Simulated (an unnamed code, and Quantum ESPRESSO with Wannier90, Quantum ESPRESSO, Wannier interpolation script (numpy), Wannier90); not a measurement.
# NiPt in the unnamed code and in Quantum ESPRESSO with Wannier90

Aim: run one cell of NiPt through two programs and see how far the Hall conductivities agree.

Method: PBE, plane waves, spinors with spin–orbit coupling; Wannier interpolation, in the unnamed code, and Quantum ESPRESSO with Wannier90.

## (1) The structure

Symmetry: R-3m, No. 166, trigonal system. Conventional cell: a = 2.707 Å, b = 2.707 Å, c = 12.689 Å, α = 90.00°, β = 90.00°, γ = 120.00°. Ni has 6 Pt at 2.63 Å and 6 Ni at 2.71 Å nearest. Pt has 6 Ni at 2.63 Å and 6 Pt at 2.71 Å nearest. Farther neighbours are not listed.

The cell is taken from the Materials Project. The cell comes from a database of computed structures and need not be a phase that has been made.

## (2) Self-consistent run, the unnamed code

Without spin–orbit coupling the anomalous Hall conductivity of a collinear magnet vanishes, so the run uses two-component states. It also sets the energy scale for the windows of the Wannier step. With the coupling on, the direction of the moments lowers the symmetry and decides which components may be finite. A path through the zone is solved too, as a test for the model.

Starting order: parallel moments, majority spin along (0.00, 0.00, 1.00).

The input, input.yaml:

```yaml
crystal:
  lattice:
    - [1.3535998424, 0.7815012334, 4.2296453483]
    - [-1.3535998424, 0.7815012334, 4.2296453483]
    - [0.0, -1.5630024668, 4.2296453483]
  atoms:
    - { symbol: Ni, position: [0.0, 0.0, 0.0], spin: 1.0, spin_axis: [0.0, 0.0, 1.0] }
    - { symbol: Pt, position: [0.5, 0.5, 0.5] }
kpoints:
  mp_grid: { grid: [9, 9, 9] }
  band_path:
    path:
      - [0.0, 0.0, 0.0]
      - [0.5, 0.5, 0.5]
      - [0.8105739669, 0.1894260331, 0.5]
      - [0.5, -0.1894260331, 0.1894260331]
      - [0.5, 0.0, 0.0]
      - [0.0, 0.0, 0.0]
    npoints: 15
scf:
  occupations: { method: fermi_dirac, width: 0.05 }
  n_extra_bands: 18
  max_iter: 120
hamiltonian:
  xc: pbe
  pseudopotentials: { kind: nc_fr }
magnetization:
  noncollinear: true
  spin_orbit: true
basis:
  ecutwfc: 1070.0
output:
  write_bands: true
  eigenvalues: true
checkpoint:
  write: ck
```

The run is started by

```console
dft run input.yaml --threads 2 --pin off --max-ram 6144MiB --backend cpu --events-out ev --progress --plain --runs-dir out
```

Numbers of over 12 decimals in the logs are rounded to 6 here.

Output:

```text
Warning: basis.ecutwfc = 1070 eV is below the records' recommended 1333.357926 eV, and the density's cutoff is lower with it unless basis.ecutrho_ratio is high enough to keep the records' density cutoff: compare with a run at a higher cutoff
[...]
k-point 0: bands = [... 32 lower, 19.9943, 20.0558, 20.2044, 20.6075, 20.6092, 20.6411, 20.9518, 21.2349, ... 14 higher]
  k-point 1: bands = [... 32 lower, 19.5343, 19.6665, 19.9123, 20.0851, 20.2903, 20.9867, 22.5240, 22.7697, ... 14 higher]
  k-point 2: bands = [... 32 lower, 19.3773, 19.6609, 19.8477, 19.9972, 20.2690, 20.7718, 24.3548, 24.5825, ... 14 higher]
  k-point 84: bands = [... 32 lower, 19.2844, 19.4769, 19.6892, 19.7382, 19.8856, 20.1668, 20.3418, 20.6742, ... 14 higher]
[key lines of the parts left out:]
SCF converged after 18 iterations
Magnetization: |M| = 0.9494 μB,  M = (-0.0000, +0.0000, +0.9494) μB
Free energy (F): -8124.890913 eV
Fermi energy:    20.762048 eV
```

Run time: 1.7 min. Hardware: 2 threads of Arm Neoverse V2, shared host; peak memory 0.82 GiB; 3.4 min of CPU time.

This step gave:

```yaml
fermi_energy: 20.76 eV
magnetization: 0.9494 μB
```

The run ends ferromagnetic, in the typed pattern.

The cutoff lies under the one recommended for these potentials, to save time; total energies need not be converged at it.

## (3) The Wannier set

The dense sums are done on a tight-binding model made from this coarse mesh. The frozen window covers the Fermi energy, where the model has to be best; the outer window reaches high to give the trial orbitals states to project on.

Trial orbitals: Ni 4s, Ni 4p, Ni 3d, Pt 6s, Pt 6p and Pt 5d (36 spinor functions). The windows are counted from the Fermi energy of the run before: outer to 44.0 eV above it, frozen to 3.0 eV.

input.yaml, the sections that differ from step 2:

```yaml
kpoints:
  mp_grid: { grid: [9, 9, 9] }
checkpoint:
  read: ck
  post_process_only: true
output:
  wannier:
    kmesh: [6, 6, 6]
    projections:
      - { species: Ni, l: s, shell: 4 }
      - { species: Ni, l: p, shell: 4 }
      - { species: Ni, l: d, shell: 3 }
      - { species: Pt, l: s, shell: 6 }
      - { species: Pt, l: p, shell: 6 }
      - { species: Pt, l: d, shell: 5 }
    seedname: w
    disentanglement: { window: [10.8, 64.81], frozen_window: [10.8, 23.76] }
# crystal, scf, hamiltonian, magnetization, basis: as in step 2
```

Output:

```text
[...]
Ni: the file doesn't list 4p, so it is added from the neutral free atom
Pt: the file doesn't list 6p, so it is added from the neutral free atom
[...]
Crystal: 2 atoms, lattice volume = 26.846 Å³
Basis set: ecut = 1070 eV, 2117 PW (Γ), FFT grids on a1−a3, a2−a3, a3
Bands: 54, of which v1, the nominal top of the filled ones, is band 36 counted from 1 (35 counted from 0)
[...]
--- Band table (eV; the first three rows and the last of 85) ---
  k-point 0: bands = [... 32 lower, 19.9943, 20.0558, 20.2044, 20.6075, 20.6092, 20.6411, 20.9518, 21.2349, ... 14 higher]
  k-point 1: bands = [... 32 lower, 19.5343, 19.6665, 19.9123, 20.0851, 20.2903, 20.9867, 22.5240, 22.7697, ... 14 higher]
  k-point 2: bands = [... 32 lower, 19.3773, 19.6609, 19.8477, 19.9972, 20.2690, 20.7718, 24.3548, 24.5825, ... 14 higher]
  k-point 84: bands = [... 32 lower, 19.2844, 19.4769, 19.6892, 19.7382, 19.8856, 20.1668, 20.3418, 20.6742, ... 14 higher]
[key lines of the parts left out:]
Magnetization: |M| = 0.9494 μB,  M = (-0.0000, +0.0000, +0.9494) μB
Free energy (F): -8124.890913 eV
Fermi energy:    20.762048 eV
```

Wall time 17 min (2 threads); peak memory 2.9 GiB; 35 min of CPU time.

The run warns that some states missed the solver's threshold; the test on the path below shows whether that reached the model.

The run wrote the overlaps, projections and energies for the next step.

## (4) Sums over the zone

Now the model is summed over the zone. Several meshes show the convergence; the finer ones use the symmetry of the state to skip equivalent points.

A script picks the subspace from the projections, lowers the spread by a short descent, and takes spin and orbital operators from the orthonormalised projections. Pairs of states closer than 0.02 eV are damped in the spin and orbital sums (the key broadening serves the optics alone). Meshes are rounded to multiples of the Wannier mesh, and the results are averaged over the point group, which imposes its zeros and equalities. The tops of the windows are set anew from the energies on the Wannier mesh. The key l_leaves_out drops the listed p shells from the orbital operator. Vectors are given as (σ_yz, σ_zx, σ_xy). The axis is that of the majority spin, which the programs print as a positive magnetization (up less down electrons); the magnetic moment of electrons points against their spin, so papers that count along it give the other sign.

The input, berry.in:

```
seed = w
model = projections
fermi_energy = 20.76205
temperature = 300
threads = 2
electrons = 20
moments = 0.000 0.000 0.755  -0.000 0.000 0.187
meshes = 18 18 18  36 36 36  54 54 54
reduce_mesh = true
outer_window = 10.8 63.58
frozen_window = 10.8 23.76
subspace_iterations = 15
spread_steps = 150
start = atomic
l_leaves_out = 2 5  # p shells of the metals
broadening = 0.1
plane = -0.0 -0.5 -0.5  0 1 0  0 0 1
plane_points = 61
node_window = 0.2
node_mesh = 14
tight_binding_limit = true
bands_file = bands.tsv
path = 0 0 0  0.5 0.5 0.5  0.81057397 0.18942603 0.5  0.5 -0.18942603 0.18942603  0.5 0 -0  0 0 0
check_window = 1.5
```

The run is started by

```console
python berry.py berry.in
```

Output:

```text
Wannier interpolation of Berry-phase quantities

 bands 86, functions 36, k-points 216 (6 6 6), neighbours 8
 states in the outer window: 62 to 69; frozen: 20 to 24
 subspace: Omega_I = 24.7057 A^2 after 15 iterations; least singular value of the projections 5.83e-02; spread descent 69 steps; share on the trial orbitals 0.9912
 total spread 40.0128 A^2
   n      centre (A)                     spread (A^2)
   1    0.0000    0.0000    0.0000     1.3589
   2    0.0000    0.0000    0.0000     1.3685
   3    0.0000    0.0000    0.0000     1.7093
   4    0.0000    0.0000    0.0000     1.7399
   5    0.0000    0.0000    0.0000     1.5969
   6    0.0000    0.0000    0.0000     1.6124
[...]
sums are averaged over 12 operations of the point group (6 with time reversal)
 Fermi level of the model for 20 electrons at 300 K: 20.7690 eV (+7 meV from the typed one)

 bands on the path within 1.5 eV of the Fermi level: miss against the run's own, r.m.s. 3.2 meV, largest 39 meV (1140 levels)
 model ready after 41 s

 anomalous Hall conductivity at the Fermi level (S/cm)
   mesh            T = 0: yz          zx          xy    |  T: yz          zx          xy       seconds   points summed
   18   18   18          0.0         0.0       280.3  |         0.0         0.0       422.6       9.1      5832
   36   36   36          0.0         0.0       -78.9  |         0.0         0.0       118.3      10.6      6912
   54   54   54          0.0         0.0       -19.9  |         0.0         0.0       195.8      25.2     18360
 mesh 18 18 18: spin Hall z:xy x:yz y:zx    1573.9    2281.6     875.6; orbital    1663.3    1305.8    1586.8; Nernst   0.000   0.000  -4.877
 mesh 36 36 36: spin Hall z:xy x:yz y:zx    1572.7    2058.0     651.4; orbital    1778.2    1233.0    1574.2; Nernst   0.000   0.000  -6.473
 mesh 54 54 54: spin Hall z:xy x:yz y:zx    1590.6    2209.9     752.6; orbital    1744.1    1309.3    1604.8; Nernst   0.000   0.000  -3.014
 without the off-diagonal position elements, mesh 36 36 36, at T:         0.0         0.0       123.8
 largest part removed by the averaging on the shifted mesh 18 18 18 (noise of model and mesh): ahc 205, shc 112, ohc 83

 at the Fermi level, T = 300 K: states below 19.999, density of states 3.206 /eV a cell
 anomalous Nernst conductivity yz zx xy (A/(m K)):     0.000     0.000    -3.014
 plasma energies xx yy zz (eV):    6.241    6.241    4.985
 spin moment of the model (muB):    0.000    0.000    0.979
 orbital moment about the atoms (muB):   0.0000   0.0000   0.1031
 spin Hall conductivity ((hbar/e) S/cm); rows current, columns field
   x      -270.9        0.0        0.0
             0.0      270.9     2209.9
             0.0     -752.6        0.0
   y         0.0      270.9    -2209.9
           270.9        0.0        0.0
           752.6        0.0        0.0
   z         0.0     1590.6        0.0
         -1590.6        0.0        0.0
             0.0        0.0        0.0
 orbital (atom-centred) Hall conductivity ((hbar/e) S/cm); rows current, columns field
   x      -333.7        0.0        0.0
             0.0      333.7     1309.3
             0.0    -1604.8        0.0
   y         0.0      333.7    -1309.3
           333.7        0.0        0.0
          1604.8        0.0        0.0
   z         0.0     1744.1        0.0
         -1744.1        0.0        0.0
             0.0        0.0        0.0
[...]
curvature map on 61 x 61 points: largest |Omega| x y z (A^2)      205.4      123.3      150.9

 touching points of neighbouring bands within 0.2 eV: 40 found (19 s; the search isn't exhaustive)
    k (fractional)              lower band  E-EF (eV)  Chern number
   0.0151   0.0135   0.0135       20      -0.170 line or unresolved
   0.3741  -0.1952  -0.1952       18      -0.063 line or unresolved
  -0.1952   0.3741  -0.1952       18      -0.063 line or unresolved
  -0.1946  -0.1946   0.3745       18      -0.062 line or unresolved
   0.1946   0.1946  -0.3745       18      -0.062 line or unresolved
  -0.3741   0.1952   0.1952       18      -0.063 line or unresolved
   0.1952  -0.3741   0.1952       18      -0.063 line or unresolved
   0.0260   0.0260   0.0260       21      -0.164       +1
   0.0281   0.0281  -0.3260       21      -0.029       +1
  -0.3260   0.0281   0.0281       21      -0.029       +1
   0.0281  -0.3260   0.0281       21      -0.029       +1
   0.3131  -0.0537   0.0962       21       0.096 line or unresolved
  -0.0537   0.3131   0.0962       21       0.096 line or unresolved
  -0.0536   0.0962   0.3132       21       0.096 line or unresolved
   0.0962  -0.0536   0.3132       21       0.096 line or unresolved
   0.3130   0.0960  -0.0538       21       0.096 line or unresolved
   0.0960   0.3131  -0.0538       21       0.096 line or unresolved
   0.3903   0.3903  -0.1650       17      -0.048 line or unresolved
   0.3903  -0.1647   0.3905       17      -0.047 line or unresolved
  -0.1647   0.3903   0.3905       17      -0.047 line or unresolved
  -0.0962   0.0536  -0.3132       21       0.096 line or unresolved
   0.0536  -0.0962  -0.3132       21       0.096 line or unresolved
  -0.3131   0.0537  -0.0962       21       0.096 line or unresolved
   0.0537  -0.3131  -0.0962       21       0.096 line or unresolved
  -0.3130  -0.0960   0.0538       21       0.096 line or unresolved
  -0.0960  -0.3131   0.0538       21       0.096 line or unresolved
   0.1108  -0.4100  -0.4003       17       0.031       +1
  -0.4003  -0.4100   0.1109       17       0.031       +1
  -0.4100   0.1108  -0.4003       17       0.031       +1
  -0.3723  -0.4474  -0.0354       20       0.103       +1
  -0.3722  -0.0355  -0.4473       20       0.103       +1
  -0.0355  -0.3722  -0.4473       20       0.103       +1
  -0.0036  -0.0036   0.4034       19      -0.022 line or unresolved
  -0.0038   0.4031  -0.0040       19      -0.021 line or unresolved
   0.4031  -0.0038  -0.0040       19      -0.021 line or unresolved
   0.4474   0.3723   0.0354       20       0.103       -1
   0.0355   0.3722   0.4473       20       0.103       -1
   0.3722   0.0355   0.4473       20       0.103       -1
   0.3643   0.3928  -0.1045       16      -0.191       -1
   0.3643  -0.1044   0.3928       16      -0.191       -1

 done after 123 s
```

Elapsed: 2.1 min, on 2 threads; peak memory 0.97 GiB; 3 min of CPU time.

The model follows the run's bands within 1.5 eV of the Fermi energy to 3.2 meV r.m.s. and 39 meV at worst, inside the 50 and 400 meV that were set as limits.

On the meshes from coarse to fine the Hall conductivity along the spin axis at 300 K reads 423, 118 and 196 S/cm. The last step changes it by about 40 %, so the sum is not converged.

On the meshes from coarse to fine the spin Hall component z:xy at 300 K reads 1574, 1573 and 1591 (hbar/e) S/cm. The last step changes it by about 1 %, so at the Fermi energy the sum has settled for this model.

T = 300 K, mesh [54, 54, 54]. Table of anomalous Hall conductivity, xy by shift of the Fermi energy, zero at the neutral filling:

shift of the Fermi energy (eV), anomalous Hall conductivity, xy (S/cm) and a bar from the least value:
```
    -1.50       -879 ###############
    -1.35       -482 ###################
    -1.20       -371 ####################
    -1.05       -697 #################
    -0.95       -936 ###############
    -0.80      -2506 
    -0.65      -1447 ##########
    -0.50      -1061 #############
    -0.35       -768 ################
    -0.20       -249 #####################
    -0.05         62 ########################
     0.00        196 #########################
     0.05        422 ###########################
     0.20        383 ###########################
     0.35        729 ##############################
     0.50        740 ##############################
     0.65        646 #############################
     0.80        361 ###########################
     0.95        226 #########################
     1.05        189 #########################
     1.20        149 #########################
     1.35        129 ########################
     1.50         88 ########################
```

T = 300 K, mesh [54, 54, 54]. Spin Hall conductivity, z:xy against shift of the Fermi energy, zero at the neutral filling:

```csv
shift of the Fermi energy (eV),"spin Hall conductivity, z:xy ((hbar/e) S/cm)"
-1.50,-660
-1.35,-595
-1.20,-128
-1.05,112
-0.95,281
-0.80,813
-0.65,1103
-0.50,1315
-0.35,1233
-0.20,1494
-0.05,1549
0.00,1591
0.05,1680
0.20,1846
0.35,1716
0.50,1425
0.65,1145
0.80,803
0.95,621
1.05,541
1.20,467
1.35,401
1.50,392
```

## (5) Self-consistent run, Quantum ESPRESSO

The second program starts from the same cell and the same pattern of moments (typed as fractions of the valence charge, somewhat larger).

Starting order: parallel moments, majority spin along (0.00, 0.00, 1.00).

The input, scf.in:

```
&control
  calculation = 'scf', prefix = 'w', outdir = './tmp', pseudo_dir = './pseudo'
/
&system
  ibrav = 0, nat = 2, ntyp = 2
  ecutwfc = 83
  occupations = 'smearing', smearing = 'mv', degauss = 0.009996
  nbnd = 55
  noncolin = .true., lspinorb = .true.
  starting_magnetization(1) = 0.083, angle1(1) = 0.0000, angle2(1) = 0.0000
/
&electrons
  conv_thr = 1e-09, mixing_beta = 0.4, mixing_mode = 'TF', electron_maxstep = 100
/
CELL_PARAMETERS angstrom
 1.35359984 0.78150123 4.22964535
 -1.35359984 0.78150123 4.22964535
 0.00000000 -1.56300247 4.22964535
ATOMIC_SPECIES
 Ni 1.0 Ni.upf
 Pt 1.0 Pt.upf
ATOMIC_POSITIONS crystal
 Ni 0.00000000 0.00000000 0.00000000
 Pt 0.50000000 0.50000000 0.50000000
K_POINTS automatic
 9 9 9 0 0 0
```

The run is started by

```console
OMP_NUM_THREADS=1 mpirun -n 2 pw.x -nk 2 -in scf.in > scf.out
```

Output:

```text
[excerpt: banner, timings and solver notes left out]
Program PWSCF v.7.5 starts
     bravais-lattice index     =            0
     lattice parameter (alat)  =       8.5212  a.u.
     unit-cell volume          =     181.1639 (a.u.)^3
     number of atoms/cell      =            2
     number of atomic types    =            2
     number of electrons       =        36.00
     number of Kohn-Sham states=           55
[...]
Called by *egterg:
     Called by h_psi:
     General routines
     Parallel routines
=------------------------------------------------------------------------------=
   JOB DONE.
=------------------------------------------------------------------------------=
=------------------------------------------------------------------------------=
   JOB DONE.
=------------------------------------------------------------------------------=
[key lines of the parts left out:]
total magnetization       =     0.00    -0.00     0.96 Bohr mag/cell
!    total energy              =    -597.17283200 Ry
the Fermi energy is    20.7679 ev
convergence has been achieved in  13 iterations
```

Read from the output:

| Property | Result |
| --- | --- |
| Fermi energy | 20.77 eV |
| magnetization | 0, 0, 0.96 μB |
| absolute magnetization | 1.08 μB |

The run ends ferromagnetic, in the typed pattern.

## (6) Non-self-consistent run

This interface needs every point of a uniform mesh, without symmetry, and many empty states for the outer window.

The input, nscf.in:

```
&control
  calculation = 'nscf', prefix = 'w', outdir = './tmp', pseudo_dir = './pseudo', verbosity = 'low'
/
&system
  ibrav = 0, nat = 2, ntyp = 2
  ecutwfc = 83
  occupations = 'smearing', smearing = 'mv', degauss = 0.009996
  nbnd = 90
  noncolin = .true., lspinorb = .true.
  starting_magnetization(1) = 0.083, angle1(1) = 0.0000, angle2(1) = 0.0000
  nosym = .true., noinv = .true.
/
&electrons
  conv_thr = 1e-09, mixing_beta = 0.4, mixing_mode = 'TF', electron_maxstep = 100, diago_full_acc = .true.
/
CELL_PARAMETERS angstrom
 1.35359984 0.78150123 4.22964535
 -1.35359984 0.78150123 4.22964535
 0.00000000 -1.56300247 4.22964535
ATOMIC_SPECIES
 Ni 1.0 Ni.upf
 Pt 1.0 Pt.upf
ATOMIC_POSITIONS crystal
 Ni 0.00000000 0.00000000 0.00000000
 Pt 0.50000000 0.50000000 0.50000000
K_POINTS crystal
216
 0.0000000000 0.0000000000 0.0000000000 0.00462963
 0.0000000000 0.0000000000 0.1666666667 0.00462963
 0.0000000000 0.0000000000 0.3333333333 0.00462963
 ... (the rest of the uniform mesh)
```

The run is started by

```console
OMP_NUM_THREADS=1 mpirun -n 2 pw.x -nk 2 -in nscf.in > nscf.out
```

Output:

```text
[excerpt: banner, timings and solver notes left out]
[banner, memory and clock lines left out]
     bravais-lattice index     =            0
     lattice parameter (alat)  =       8.5212  a.u.
     unit-cell volume          =     181.1639 (a.u.)^3
     number of atoms/cell      =            2
     number of atomic types    =            2
     number of electrons       =        36.00
     number of Kohn-Sham states=           90
     kinetic-energy cutoff     =      83.0000  Ry
     charge density cutoff     =     332.0000  Ry
[...]
new r_m :   0.2406 (alat units)  2.0499 (a.u.) for type    2
     The potential is recalculated from file :
     ./tmp/w.save/charge-density
     Starting wfcs are   40 randomized atomic wfcs +   50 random wfcs
     Band Structure Calculation
     End of band structure calculation
     Number of k-points >= 100: set verbosity='high' to print the bands.
     the Fermi energy is    20.7298 ev
     (compare with:    20.7679 eV, computed in scf)
     XML data file, pseudopotentials, collected wavefunctions
```

(Part 1 of 2 ends here.)

[Logs and program files are shortened in this print: banners, set-up blocks, solver, clock and traceback lines can be left out without a mark of their own.]

[Logs are printed without paths, hosts, clocks, repeated set-up lines and the standing remarks that a program may print on its own settings, such as how far it seeks lower states.]

[Hosts, paths, dates, database ids (printed as entryN), source tags and the programs' standing remarks are cut or masked in the printed files.]

[Where a cell is said to come from a database of computed structures, the database is the Materials Project.]

[Lattice constants of own cells that a recipe calls measured were typed without a cited source.]
